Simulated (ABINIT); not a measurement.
# Beyond one shot: NaH (Fm-3m), part 2 of 3

How far does self-consistency move the gap of NaH (Fm-3m)?

ABINIT 10.8.3; PBE and many-body steps on it, plane waves. Known limits of the many-body steps: not at the basis limit; coarse k mesh.

So far. Step 4 (G0W0): The gap on the mesh goes from 3.83 eV to 5.96 eV, a correction of +2.13 eV. Step 5 (QSGW, cycle 1): Against G0W0 in ABINIT (4×4×4 mesh, 25 bands, screening to 108.8 eV, Godby-Needs plasmon pole), the gap moves by +0.344 eV.

### Step 6. Screening, 4×4×4 mesh, 25 bands, screening to 108.8 eV

This step: RPA screening on PBE, plane waves, norm-conserving pseudopotentials.

run.abi

```
acell 3*1.0 Angstrom
rprim 
  -0.000000000000 2.386421665200 2.386421665200
  2.386421665200 -0.000000000000 2.386421665200
  2.386421665200 2.386421665200 -0.000000000000
ntypat 2
znucl 11 1
natom 2
typat 1 2
xred 
  0.000000000000 0.000000000000 0.000000000000
  0.500000000000 0.500000000000 0.500000000000
pp_dirpath "pseudos"
pseudos "Na.upf, H.upf"
ecut 38
ngkpt 4 4 4
nshiftk 1
shiftk 0 0 0
kptopt 1
chksymbreak 0
istwfk *1
occopt 1
irdwfk 1
optdriver 3
nband 25
ecuteps 4
inclvkb 2
awtr 1
symchi 1
gwcalctyp 28
mbpt_sciss 3.146 eV
nqptdm 1
qptdm 
  0 0 0
indata_prefix "in"
outdata_prefix "out"
tmpdata_prefix "tmp"
```

On the command line:

```
$ OMP_NUM_THREADS=1 mpirun -n 4 abinit run.abi > log
```

The log of the run:

```text
.Version 10.8.3 of ABINIT. v10.8.2 released Aug 2026.

 Symmetries : space group Fm -3 m (#225); Bravais cF (face-center cubic)
[... echo of the input left out ...]
== DATASET  1 ==================================================================
-   mpi_nproc: 4, omp_nthreads: 1 (-1 if OMP is not activated)

--- !DatasetInfo
iteration_state: {dtset: 1, }
dimensions: {natom: 2, nkpt: 8, mband: 25, nsppol: 1, nspinor: 1, nspden: 1, mpw: 2085, }
cutoff_energies: {ecut:  38.0, pawecutdg:  -1.0, }
electrons: {nelect:   1.00000000E+01, charge:   0.00000000E+00, occopt:   1.00000000E+00, tsmear:   1.00000000E-02, }

 SCREENING: Calculation of the susceptibility and dielectric matrices

 Based on a program developped by R.W. Godby, V. Olevano, G. Onida, and L. Reining.
 Incorporated in ABINIT by V. Olevano, G.-M. Rignanese, and M. Torrent.
.Using double precision arithmetic ; gwpc =  8

[... cell and pseudopotentials left out ...]
--------------------------------------------------------------------------------

 ==== K-mesh for the wavefunctions ====
 Number of points in the irreducible wedge :     8
[... list of points left out ...]
 Together with 48 symmetry operations and time-reversal symmetry
 yields    64 points in the full Brillouin Zone.

 ==== Q-mesh for the screening function ====
 Number of points in the irreducible wedge :     8
[... list of points left out ...]
 Together with 48 symmetry operations and time-reversal symmetry
 yields    64 points in the full Brillouin Zone.

 setmesh: FFT mesh size selected  =    24x   24x   24
          total number of points  =        13824

 vcoul_init : cutoff-mode = AUXILIARY_FUNCTION
 q-points for optical limit:   1
     1)      0.000010    0.000020    0.000030

 Dielectric matrix will be calculated only for some
 selected q points provided by the user through the input variables
 nqptdm and qptdm

- screening: taking advantage of time-reversal symmetry
- Maximum band index for partially occupied states nbvw = 5
- Remaining bands to be divided among processors   nbcw = 20
- Number of bands treated by each node ~5

 rdqps: reading QP wavefunctions of the previous step
        looking for file in_QPS
 file not found, 1st iteration initialized with KS eigenelements

 screening : performing a first self-consistency
 update of the energies in W by a scissor operator
 applying a scissor operator of [eV] :   3.146

 Number of electrons calculated from density =   10.0000; Expected =   10.0000
 average of density, n =  0.054517
 r_s =    1.6360
 omega_plasma =   22.5228 [eV]

 calculating chi0 at frequencies [eV] :
  1    0.000000E+00    0.000000E+00
  2    0.000000E+00    2.252276E+01

--------------------------------------------------------------------------------
  q-point number  1        q = ( 0.000000, 0.000000, 0.000000) [r.l.u.]
--------------------------------------------------------------------------------
[... chi0 elements left out ...]
 For q-point:  0.000010 0.000020 0.000030
  dielectric constant =   2.2913
  dielectric constant without local fields =   2.4516

  Average fulfillment of the sum rule on Im[epsilon] for q-point    1 :     32.30  [%]
[... wings left out ...]
== END DATASET(S) ==============================================================
================================================================================

 -outvars: echo values of variables after computation  --------
           etotal      0.0000000000E+00
            nband          25
             nkpt           8
          spgroup         225
 [... the other variables as echoed above ...]

 Calculation completed.
```

It took 1.9 s on 4 MPI ranks of Intel Xeon Platinum 8488C (Sapphire Rapids), shared host; peak memory 0.1 GiB.

Numbers from this step:

```yaml
eps_infinity_with_local_fields_on_this_mesh_along_the_program_s_q_direction: 2.291
the_same_without_local_fields: 2.452
plasma_frequency: 22.52 eV
plane_waves_in_the_screening_matrix: 65
```

This screening uses the functional's bands under a rigid shift, the mean opening of the cycle before.

### Step 7. Screening, 4×4×4 mesh, 25 bands, screening to 108.8 eV

This step: RPA screening on PBE from quasiparticle energies and orbitals, plane waves, norm-conserving pseudopotentials.

run.abi: that of step 6 with these lines changed.

```diff
@@ -29,7 +29,13 @@
 symchi 1
+irdqps 1
 gwcalctyp 28
-mbpt_sciss 3.146 eV
-nqptdm 1
+nqptdm 7
 qptdm 
-  0 0 0
+  0.2500000000 0.0000000000 0.0000000000
+  0.5000000000 0.0000000000 0.0000000000
+  0.2500000000 0.2500000000 0.0000000000
+  0.5000000000 0.2500000000 0.0000000000
+  -0.2500000000 0.2500000000 0.0000000000
+  0.5000000000 0.5000000000 0.0000000000
+  -0.2500000000 0.5000000000 0.2500000000
 indata_prefix "in"
```

mrgscr.stdin

```
2
merged
q0_SCR
out_SCR
1
```

On the command line:

```
$ OMP_NUM_THREADS=1 mpirun -n 4 abinit run.abi > log; mrgscr < mrgscr.stdin
```

The log of the run:

```text
.Version 10.8.3 of ABINIT. v10.8.2 released Aug 2026.

 Symmetries : space group Fm -3 m (#225); Bravais cF (face-center cubic)
[... echo of the input left out ...]
== DATASET  1 ==================================================================
-   mpi_nproc: 4, omp_nthreads: 1 (-1 if OMP is not activated)

--- !DatasetInfo
iteration_state: {dtset: 1, }
dimensions: {natom: 2, nkpt: 8, mband: 25, nsppol: 1, nspinor: 1, nspden: 1, mpw: 2085, }
cutoff_energies: {ecut:  38.0, pawecutdg:  -1.0, }
[...]
q-point number  1        q = ( 0.250000, 0.000000, 0.000000) [r.l.u.]
--------------------------------------------------------------------------------
[... chi0 elements left out ...]
  Average fulfillment of the sum rule on Im[epsilon] for q-point    2 :     51.19  [%]

--------------------------------------------------------------------------------
  q-point number  2        q = ( 0.500000, 0.000000, 0.000000) [r.l.u.]
--------------------------------------------------------------------------------
[... chi0 elements left out ...]
  Average fulfillment of the sum rule on Im[epsilon] for q-point    3 :     44.44  [%]

 [... 5 further q-points ...]
```

It took 2.8 s on 4 MPI ranks; peak memory 0.1 GiB.

Numbers from this step:

| Property | Result |
| --- | --- |
| plasma frequency | 22.52 eV |
| plane waves in the screening matrix | 65 |

This screening reads the quasiparticle levels of the cycle before.

### Step 8. QSGW, cycle 2

The corrected levels of the last cycle go back in.

This step: QSGW on PBE, plane waves, norm-conserving pseudopotentials.

run.abi: that of step 7 with these lines changed.

```diff
@@ -23,12 +23,10 @@
 irdwfk 1
-optdriver 3
+optdriver 4
 nband 25
-ecuteps 4
-inclvkb 2
-awtr 1
-symchi 1
-irdqps 1
 gwcalctyp 28
-nqptdm 7
-qptdm 
+ecutsigx 38
+symsigma 0
+nkptgw 8
+kptgw 
+  0.0000000000 0.0000000000 0.0000000000
   0.2500000000 0.0000000000 0.0000000000
@@ -40,2 +38,16 @@
   -0.2500000000 0.5000000000 0.2500000000
+bdgw 
+  1 12
+  1 12
+  1 12
+  1 12
+  1 12
+  1 12
+  1 12
+  1 12
+ecuteps 4
+irdscr 1
+ppmodel 1
+irdqps 1
+rhoqpmix 0.3
 indata_prefix "in"
```

On the command line:

```
$ OMP_NUM_THREADS=1 mpirun -n 4 abinit run.abi > log
```

The log of the run:

```text
.Version 10.8.3 of ABINIT. v10.8.2 released Aug 2026.

 Symmetries : space group Fm -3 m (#225); Bravais cF (face-center cubic)
[... echo of the input left out ...]
== DATASET  1 ==================================================================
-   mpi_nproc: 4, omp_nthreads: 1 (-1 if OMP is not activated)

--- !DatasetInfo
iteration_state: {dtset: 1, }
dimensions: {natom: 2, nkpt: 8, mband: 25, nsppol: 1, nspinor: 1, nspden: 1, mpw: 2085, }
cutoff_energies: {ecut:  38.0, pawecutdg:  -1.0, }
[...]
.  kptgw no:  3; Maximum DeltaE = (  -2.634   1.646) for band index:  1
[...]
.  kptgw no:  7; Maximum DeltaE = (  -3.372   0.830) for band index:  1
.  kptgw no:  8; Maximum DeltaE = (  -2.561   1.083) for band index:  1

== END DATASET(S) ==============================================================
================================================================================

 -outvars: echo values of variables after computation  --------
           etotal      0.0000000000E+00
            nband          25
             nkpt           8
          spgroup         225
 [... the other variables as echoed above ...]

 Calculation completed.
```

It took 18 s on 4 MPI ranks; peak memory 0.73 GiB.

This step gave:

* quasiparticle gap on the mesh: 7.107 eV
* gap of the density functional on the mesh: 3.829 eV
* k of the valence top: -0.25, 0.5, 0.25
* k of the conduction bottom: 0.5, 0, 0
* least direct quasiparticle gap on the computed points: 8.158 eV

Against the cycle before, the gap moves by +0.806 eV.

### Step 9. Screening, 4×4×4 mesh, 25 bands, screening to 108.8 eV

This step: RPA screening on PBE, plane waves, norm-conserving pseudopotentials.

run.abi

```
acell 3*1.0 Angstrom
rprim 
  -0.000000000000 2.386421665200 2.386421665200
  2.386421665200 -0.000000000000 2.386421665200
  2.386421665200 2.386421665200 -0.000000000000
ntypat 2
znucl 11 1
natom 2
typat 1 2
xred 
  0.000000000000 0.000000000000 0.000000000000
  0.500000000000 0.500000000000 0.500000000000
pp_dirpath "pseudos"
pseudos "Na.upf, H.upf"
ecut 38
ngkpt 4 4 4
nshiftk 1
shiftk 0 0 0
kptopt 1
chksymbreak 0
istwfk *1
occopt 1
irdwfk 1
optdriver 3
nband 25
ecuteps 4
inclvkb 2
awtr 1
symchi 1
gwcalctyp 28
mbpt_sciss 3.900 eV
nqptdm 1
qptdm 
  0 0 0
indata_prefix "in"
outdata_prefix "out"
tmpdata_prefix "tmp"
```

The log of the run:

```text
.Version 10.8.3 of ABINIT. v10.8.2 released Aug 2026.

 Symmetries : space group Fm -3 m (#225); Bravais cF (face-center cubic)
[... echo of the input left out ...]
== DATASET  1 ==================================================================
-   mpi_nproc: 4, omp_nthreads: 1 (-1 if OMP is not activated)

--- !DatasetInfo
iteration_state: {dtset: 1, }
dimensions: {natom: 2, nkpt: 8, mband: 25, nsppol: 1, nspinor: 1, nspden: 1, mpw: 2085, }
cutoff_energies: {ecut:  38.0, pawecutdg:  -1.0, }
[...]
[... chi0 elements left out ...]
 For q-point:  0.000010 0.000020 0.000030
  dielectric constant =   2.2050
  dielectric constant without local fields =   2.3466

  Average fulfillment of the sum rule on Im[epsilon] for q-point    1 :     32.98  [%]
[... wings left out ...]
== END DATASET(S) ==============================================================
================================================================================

 -outvars: echo values of variables after computation  --------
           etotal      0.0000000000E+00
            nband          25
             nkpt           8
          spgroup         225
 [... the other variables as echoed above ...]

 Calculation completed.
```

Wall time 2 s (4 MPI ranks); peak memory 0.1 GiB.

This step gave:

- ε∞ with local fields, on this mesh, along the program's q direction: 2.205
- the same without local fields: 2.347
- plasma frequency: 22.52 eV
- plane waves in the screening matrix: 65

This screening uses the functional's bands under a rigid shift, the mean opening of the cycle before.

### Step 10. Screening, 4×4×4 mesh, 25 bands, screening to 108.8 eV

This step: RPA screening on PBE from quasiparticle energies and orbitals, plane waves, norm-conserving pseudopotentials.

run.abi: that of step 9 with these lines changed.

```diff
@@ -29,7 +29,13 @@
 symchi 1
+irdqps 1
 gwcalctyp 28
-mbpt_sciss 3.900 eV
-nqptdm 1
+nqptdm 7
 qptdm 
-  0 0 0
+  0.2500000000 0.0000000000 0.0000000000
+  0.5000000000 0.0000000000 0.0000000000
+  0.2500000000 0.2500000000 0.0000000000
+  0.5000000000 0.2500000000 0.0000000000
+  -0.2500000000 0.2500000000 0.0000000000
+  0.5000000000 0.5000000000 0.0000000000
+  -0.2500000000 0.5000000000 0.2500000000
 indata_prefix "in"
```

mrgscr.stdin is that of step 7.

On the command line:

```
$ OMP_NUM_THREADS=1 mpirun -n 4 abinit run.abi > log; mrgscr < mrgscr.stdin
```

The log of the run:

```text
.Version 10.8.3 of ABINIT. v10.8.2 released Aug 2026.

 Symmetries : space group Fm -3 m (#225); Bravais cF (face-center cubic)
[... echo of the input left out ...]
== DATASET  1 ==================================================================
-   mpi_nproc: 4, omp_nthreads: 1 (-1 if OMP is not activated)

--- !DatasetInfo
iteration_state: {dtset: 1, }
dimensions: {natom: 2, nkpt: 8, mband: 25, nsppol: 1, nspinor: 1, nspden: 1, mpw: 2085, }
cutoff_energies: {ecut:  38.0, pawecutdg:  -1.0, }
[...]
q-point number  1        q = ( 0.250000, 0.000000, 0.000000) [r.l.u.]
--------------------------------------------------------------------------------
[... chi0 elements left out ...]
  Average fulfillment of the sum rule on Im[epsilon] for q-point    2 :     52.44  [%]

--------------------------------------------------------------------------------
  q-point number  2        q = ( 0.500000, 0.000000, 0.000000) [r.l.u.]
--------------------------------------------------------------------------------
[... chi0 elements left out ...]
  Average fulfillment of the sum rule on Im[epsilon] for q-point    3 :     45.48  [%]

 [... 5 further q-points ...]
```

It took 2.8 s on 4 MPI ranks; peak memory 0.1 GiB; 10 s of CPU time.

Numbers from this step:

* plasma frequency: 22.52 eV
* plane waves in the screening matrix: 65

This screening reads the quasiparticle levels of the cycle before.

### Step 11. QSGW, cycle 3

This step: QSGW on PBE, plane waves, norm-conserving pseudopotentials.

run.abi: that of step 10 with these lines changed.

```diff
@@ -23,12 +23,10 @@
 irdwfk 1
-optdriver 3
+optdriver 4
 nband 25
-ecuteps 4
-inclvkb 2
-awtr 1
-symchi 1
-irdqps 1
 gwcalctyp 28
-nqptdm 7
-qptdm 
+ecutsigx 38
+symsigma 0
+nkptgw 8
+kptgw 
+  0.0000000000 0.0000000000 0.0000000000
   0.2500000000 0.0000000000 0.0000000000
@@ -40,2 +38,16 @@
   -0.2500000000 0.5000000000 0.2500000000
+bdgw 
+  1 12
+  1 12
+  1 12
+  1 12
+  1 12
+  1 12
+  1 12
+  1 12
+ecuteps 4
+irdscr 1
+ppmodel 1
+irdqps 1
+rhoqpmix 0.3
 indata_prefix "in"
```

On the command line:

```
$ OMP_NUM_THREADS=1 mpirun -n 4 abinit run.abi > log
```

The log of the run:

```text
.Version 10.8.3 of ABINIT. v10.8.2 released Aug 2026.

 Symmetries : space group Fm -3 m (#225); Bravais cF (face-center cubic)
[... echo of the input left out ...]
== DATASET  1 ==================================================================
-   mpi_nproc: 4, omp_nthreads: 1 (-1 if OMP is not activated)

--- !DatasetInfo
iteration_state: {dtset: 1, }
dimensions: {natom: 2, nkpt: 8, mband: 25, nsppol: 1, nspinor: 1, nspden: 1, mpw: 2085, }
cutoff_energies: {ecut:  38.0, pawecutdg:  -1.0, }
[...]
.  kptgw no:  3; Maximum DeltaE = (   0.664   0.515) for band index:  1
[...]
.  kptgw no:  7; Maximum DeltaE = (  -0.652   1.926) for band index:  1
.  kptgw no:  8; Maximum DeltaE = (  -0.293   1.383) for band index:  1

== END DATASET(S) ==============================================================
================================================================================

 -outvars: echo values of variables after computation  --------
           etotal      0.0000000000E+00
            nband          25
             nkpt           8
          spgroup         225
 [... the other variables as echoed above ...]

 Calculation completed.
```

It took 19 s on 4 MPI ranks; peak memory 0.73 GiB.

This step gave:

```
quasiparticle gap on the mesh                         : 7.428 eV
gap of the density functional on the mesh             : 3.829 eV
k of the valence top                                  : -0.25, 0.5, 0.25
k of the conduction bottom                            : 0.5, 0, 0
least direct quasiparticle gap on the computed points : 8.465 eV
```

Against the cycle before, the gap moves by +0.321 eV.

### Step 12. Screening, 4×4×4 mesh, 25 bands, screening to 108.8 eV

This step: RPA screening on PBE, plane waves, norm-conserving pseudopotentials.

run.abi

```
acell 3*1.0 Angstrom
rprim 
  -0.000000000000 2.386421665200 2.386421665200
  2.386421665200 -0.000000000000 2.386421665200
  2.386421665200 2.386421665200 -0.000000000000
ntypat 2
znucl 11 1
natom 2
typat 1 2
xred 
  0.000000000000 0.000000000000 0.000000000000
  0.500000000000 0.500000000000 0.500000000000
pp_dirpath "pseudos"
pseudos "Na.upf, H.upf"
ecut 38
ngkpt 4 4 4
nshiftk 1
shiftk 0 0 0
kptopt 1
chksymbreak 0
istwfk *1
occopt 1
irdwfk 1
optdriver 3
nband 25
ecuteps 4
inclvkb 2
awtr 1
symchi 1
gwcalctyp 28
mbpt_sciss 4.119 eV
nqptdm 1
qptdm 
  0 0 0
indata_prefix "in"
outdata_prefix "out"
tmpdata_prefix "tmp"
```

The log of the run:

```text
.Version 10.8.3 of ABINIT. v10.8.2 released Aug 2026.

 Symmetries : space group Fm -3 m (#225); Bravais cF (face-center cubic)
[... echo of the input left out ...]
== DATASET  1 ==================================================================
-   mpi_nproc: 4, omp_nthreads: 1 (-1 if OMP is not activated)

--- !DatasetInfo
iteration_state: {dtset: 1, }
dimensions: {natom: 2, nkpt: 8, mband: 25, nsppol: 1, nspinor: 1, nspden: 1, mpw: 2085, }
cutoff_energies: {ecut:  38.0, pawecutdg:  -1.0, }
[...]
[... chi0 elements left out ...]
 For q-point:  0.000010 0.000020 0.000030
  dielectric constant =   2.1822
  dielectric constant without local fields =   2.3190

  Average fulfillment of the sum rule on Im[epsilon] for q-point    1 :     33.17  [%]
[... wings left out ...]
== END DATASET(S) ==============================================================
================================================================================

 -outvars: echo values of variables after computation  --------
           etotal      0.0000000000E+00
            nband          25
             nkpt           8
          spgroup         225
 [... the other variables as echoed above ...]

 Calculation completed.
```

Wall time 2 s (4 MPI ranks); peak memory 0.1 GiB; 7 s of CPU time.

Numbers from this step:

```yaml
eps_infinity_with_local_fields_on_this_mesh_along_the_program_s_q_direction: 2.182
the_same_without_local_fields: 2.319
plasma_frequency: 22.52 eV
plane_waves_in_the_screening_matrix: 65
```

This screening uses the functional's bands under a rigid shift, the mean opening of the cycle before.

### Step 13. Screening, 4×4×4 mesh, 25 bands, screening to 108.8 eV

This step: RPA screening on PBE from quasiparticle energies and orbitals, plane waves, norm-conserving pseudopotentials.

run.abi: that of step 12 with these lines changed.

```diff
@@ -29,7 +29,13 @@
 symchi 1
+irdqps 1
 gwcalctyp 28
-mbpt_sciss 4.119 eV
-nqptdm 1
+nqptdm 7
 qptdm 
-  0 0 0
+  0.2500000000 0.0000000000 0.0000000000
+  0.5000000000 0.0000000000 0.0000000000
+  0.2500000000 0.2500000000 0.0000000000
+  0.5000000000 0.2500000000 0.0000000000
+  -0.2500000000 0.2500000000 0.0000000000
+  0.5000000000 0.5000000000 0.0000000000
+  -0.2500000000 0.5000000000 0.2500000000
 indata_prefix "in"
```

mrgscr.stdin is that of step 10.

On the command line:

```
$ OMP_NUM_THREADS=1 mpirun -n 4 abinit run.abi > log; mrgscr < mrgscr.stdin
```

The log of the run:

```text
.Version 10.8.3 of ABINIT. v10.8.2 released Aug 2026.

 Symmetries : space group Fm -3 m (#225); Bravais cF (face-center cubic)
[... echo of the input left out ...]
== DATASET  1 ==================================================================
-   mpi_nproc: 4, omp_nthreads: 1 (-1 if OMP is not activated)

--- !DatasetInfo
iteration_state: {dtset: 1, }
dimensions: {natom: 2, nkpt: 8, mband: 25, nsppol: 1, nspinor: 1, nspden: 1, mpw: 2085, }
cutoff_energies: {ecut:  38.0, pawecutdg:  -1.0, }
[...]
q-point number  1        q = ( 0.250000, 0.000000, 0.000000) [r.l.u.]
--------------------------------------------------------------------------------
[... chi0 elements left out ...]
  Average fulfillment of the sum rule on Im[epsilon] for q-point    2 :     52.64  [%]

--------------------------------------------------------------------------------
  q-point number  2        q = ( 0.500000, 0.000000, 0.000000) [r.l.u.]
--------------------------------------------------------------------------------
[... chi0 elements left out ...]
  Average fulfillment of the sum rule on Im[epsilon] for q-point    3 :     45.60  [%]

 [... 5 further q-points ...]
```

The job ended after 2.9 s (4 MPI ranks; peak memory 0.1 GiB; 11 s of CPU time).

This step gave:

```yaml
plasma_frequency: 22.52 eV
plane_waves_in_the_screening_matrix: 65
```

This screening reads the quasiparticle levels of the cycle before.

(Continued in part 3 of 3.)

[Paths, hosts, dates, memory and timing lines, banners, echoed tables and standing remarks are left out of the program output.]

[Logs are printed without paths, hosts, clocks, repeated set-up lines and the standing remarks that a program may print on its own settings, such as how far it seeks lower states.]

[Runs of the session that timed out or met a known fault of the program may be left out.]

[Hosts, paths, dates, database ids (printed as entryN), source tags and the programs' standing remarks are cut or masked in the printed files.]

[G0W0 gaps are taken among the corrected bands and points alone; a level outside them can change the order at an edge.]

[Where the unnamed code stands beside ABINIT at settings called matched, ABINIT's density can come from a denser mesh and the files from another edition; pairs whose starting gaps differed by over 0.03 eV were left out, so agreement reads better than it is.]
